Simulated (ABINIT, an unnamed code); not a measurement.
# PbS (Galena): one start, several treatments of the self-energy, part 2 of 2

Aim: compare treatments of exchange, screening and correlation for the gap of PbS (Galena).

ABINIT 10.8.3; PBE and many-body steps on it, plane waves. Known limits of the many-body steps: not at the basis limit; model gap, bands may invert with spin-orbit coupling; mesh may overstate the screening; no spin-orbit coupling.

So far. Step 4 (G0W0, Godby-Needs plasmon pole): The gap on the mesh goes from 0.36 eV to 0.65 eV, a correction of +0.28 eV. Step 5 (G0W0, Engel-Farid plasmon pole): Against G0W0 in ABINIT (6×6×6 mesh, 150 bands, screening to 176.9 eV, Godby-Needs plasmon pole), the gap moves by +0.041 eV.

The database entry behind the starting cell differs from later determinations by our own check (about 0.1 % short), so it need not match the best structure at ambient conditions.

## Step 6: G0W0, Hybertsen-Louie plasmon pole

Level of this step: G0W0 on PBE, plane waves, norm-conserving pseudopotentials (ABINIT).

run.abi reads:

```
acell 3*1.0 Angstrom
rprim 
  0.000000000000 2.965750000000 2.965750000000
  2.965750000000 -0.000000000000 2.965750000000
  2.965750000000 2.965750000000 0.000000000000
ntypat 2
znucl 82 16
natom 2
typat 1 2
xred 
  0.000000000000 0.000000000000 0.000000000000
  0.500000000000 0.500000000000 0.500000000000
pp_dirpath "pseudos"
pseudos "Pb.upf, S.upf"
ecut 32
ngkpt 6 6 6
nshiftk 1
shiftk 0 0 0
kptopt 1
chksymbreak 0
istwfk *1
occopt 1
irdwfk 1
optdriver 4
nband 150
gwcalctyp 0
ecutsigx 32
symsigma 1
nkptgw 2
kptgw 
  0.5000000000 0.0000000000 0.0000000000
  0.0000000000 0.0000000000 0.0000000000
bdgw 
  12 17
  12 17
ecuteps 6.5
irdscr 1
ppmodel 2
indata_prefix "in"
outdata_prefix "out"
tmpdata_prefix "tmp"
```

Run with:

```bash
OMP_NUM_THREADS=1 mpirun -n 8 abinit run.abi > log
```

Output:

```text
.Version 10.8.3 of ABINIT. v10.8.2 released Aug 2026.

 Symmetries : space group Fm -3 m (#225); Bravais cF (face-center cubic)
[... echo of the input left out ...]
== DATASET  1 ==================================================================
-   mpi_nproc: 8, omp_nthreads: 1 (-1 if OMP is not activated)

--- !DatasetInfo
iteration_state: {dtset: 1, }
dimensions: {natom: 2, nkpt: 16, mband: 150, nsppol: 1, nspinor: 1, nspden: 1, mpw: 3071, }
cutoff_energies: {ecut:  32.0, pawecutdg:  -1.0, }
[...]
Band     E0 <VxcDFT>   SigX SigC(E0)      Z dSigC/dE  Sig(E)    E-E0       E
[...]
16  12.321 -12.027  -7.000  -5.087   0.843  -0.186 -12.078  -0.051  12.270
       17  12.321 -12.027  -7.000  -5.087   0.843  -0.186 -12.078  -0.051  12.270

== END DATASET(S) ==============================================================
================================================================================

 -outvars: echo values of variables after computation  --------
           etotal      0.0000000000E+00
            nband         150
             nkpt          16
          spgroup         225
 [... the other variables as echoed above ...]

 Calculation completed.
```

This step gave:

| Item | Value |
| --- | --- |
| G0W0 gap on the points computed | 0.734 eV |
| starting gap on the mesh | 0.3621 eV |
| k of the valence top | 0.5, 0, 0 |
| k of the conduction bottom | 0.5, 0, 0 |
| least direct G0W0 gap on the computed points | 0.734 eV |

Against G0W0 in ABINIT (6×6×6 mesh, 150 bands, screening to 176.9 eV, Godby-Needs plasmon pole), the gap moves by +0.087 eV.

## Step 7: One-shot Hartree-Fock

This step: one-shot Hartree-Fock on PBE, plane waves, norm-conserving pseudopotentials.

Edit run.abi of step 6 so:

```diff
@@ -24,4 +24,4 @@
 optdriver 4
-nband 150
-gwcalctyp 0
+nband 18
+gwcalctyp 5
 ecutsigx 32
@@ -35,5 +35,4 @@
   12 17
-ecuteps 6.5
-irdscr 1
-ppmodel 2
+ixc_sigma 40
+fftgw 31
 indata_prefix "in"
```

Output:

```text
.Version 10.8.3 of ABINIT. v10.8.2 released Aug 2026.

 Symmetries : space group Fm -3 m (#225); Bravais cF (face-center cubic)
[... echo of the input left out ...]
== DATASET  1 ==================================================================
-   mpi_nproc: 8, omp_nthreads: 1 (-1 if OMP is not activated)

--- !DatasetInfo
iteration_state: {dtset: 1, }
dimensions: {natom: 2, nkpt: 16, mband: 18, nsppol: 1, nspinor: 1, nspden: 1, mpw: 3071, }
cutoff_energies: {ecut:  32.0, pawecutdg:  -1.0, }
[...]
Band     E0 <VxcDFT>   SigX SigC(E0)      Z dSigC/dE  Sig(E)    E-E0       E
[...]
16  12.321 -12.027  -7.000   0.000   1.000   0.000  -7.000   5.027  17.348
       17  12.321 -12.027  -7.000   0.000   1.000   0.000  -7.000   5.027  17.348

== END DATASET(S) ==============================================================
================================================================================

 -outvars: echo values of variables after computation  --------
           etotal      0.0000000000E+00
            nband          18
             nkpt          16
          spgroup         225
 [... the other variables as echoed above ...]

 Calculation completed.
```

Numbers from this step:

| Quantity | Value |
| --- | --- |
| quasiparticle gap on the points computed | 4.778 eV |
| starting gap on the mesh | 0.3621 eV |
| k of the valence top | 0.5, 0, 0 |
| k of the conduction bottom | 0.5, 0, 0 |
| least direct quasiparticle gap on the computed points | 4.778 eV |

Against G0W0 in ABINIT (6×6×6 mesh, 150 bands, screening to 176.9 eV, Godby-Needs plasmon pole), the gap moves by +4.131 eV.

## Step 8: Side by side

| run | mesh | bands | screening cutoff (eV) | DFT gap (eV) | gap on the mesh (eV) | direct (eV) | ε∞ used |
| --- | --- | --- | --- | --- | --- | --- | --- |
| G0W0, Godby-Needs plasmon pole | 6×6×6 | 150 | 176.9 | 0.362 | 0.647 | 0.647 | 31.07 |
| G0W0, Engel-Farid plasmon pole | 6×6×6 | 150 | 176.9 | 0.362 | 0.688 | 0.688 | 31.07 |
| G0W0, Hybertsen-Louie plasmon pole | 6×6×6 | 150 | 176.9 | 0.362 | 0.734 | 0.734 | 31.07 |
| one-shot Hartree-Fock | 6×6×6 | - | - | 0.362 | 4.778 | 4.778 | - |

## Step 9: Summary of results

- G0W0, Godby-Needs plasmon pole: 0.647 eV
- G0W0, Engel-Farid plasmon pole: 0.688 eV
- G0W0, Hybertsen-Louie plasmon pole: 0.734 eV
- one-shot Hartree-Fock: 4.778 eV
- known limits: not at the basis limit; model gap, bands may invert with spin-orbit coupling; mesh may overstate the screening; no spin-orbit coupling

G0W0, Engel-Farid plasmon pole: +0.041 eV against G0W0, Godby-Needs plasmon pole. G0W0, Hybertsen-Louie plasmon pole: +0.087 eV against G0W0, Godby-Needs plasmon pole. One-shot Hartree-Fock: +4.131 eV against G0W0, Godby-Needs plasmon pole. Bare exchange alone opens the gap to 4.78 eV; against G0W0, correlation takes back 4.13 eV. Bands and cutoff are finite, so the gap is not at the basis limit. The miss can reach some tenths of an eV and take either sign; the mesh is an error of its own. In the G0W0 runs levels were corrected at 2 k points alone, so a gap called «on the mesh» is the least over those, and an edge elsewhere would be missed. Where an edge is built on 6p states of lead, bismuth or thallium, scalar-relativistic gaps usually stand too wide, by a few tenths to over one eV. With atoms this heavy and so narrow a gap, spin-orbit coupling can invert the bands. These scalar-relativistic gaps are then model values, not to be set against experiment, and a spin-orbit change taken from DFT can't simply be added. For the PBE start: The RPA ε∞ on this mesh reaches over 25; with a narrow direct gap a coarse mesh can overstate it, and the correction is then too small.

[Paths, hosts, dates, memory and timing lines, banners, echoed tables and standing remarks are left out of the program output.]

[Logs are printed without paths, hosts, clocks, repeated set-up lines and the standing remarks that a program may print on its own settings, such as how far it seeks lower states.]

[Runs of the session that timed out or met a known fault of the program may be left out.]

[Hosts, paths, dates, database ids (printed as entryN), source tags and the programs' standing remarks are cut or masked in the printed files.]

[G0W0 gaps are taken among the corrected bands and points alone; a level outside them can change the order at an edge.]

[Where the unnamed code stands beside ABINIT at settings called matched, ABINIT's density can come from a denser mesh and the files from another edition; pairs whose starting gaps differed by over 0.03 eV were left out, so agreement reads better than it is.]
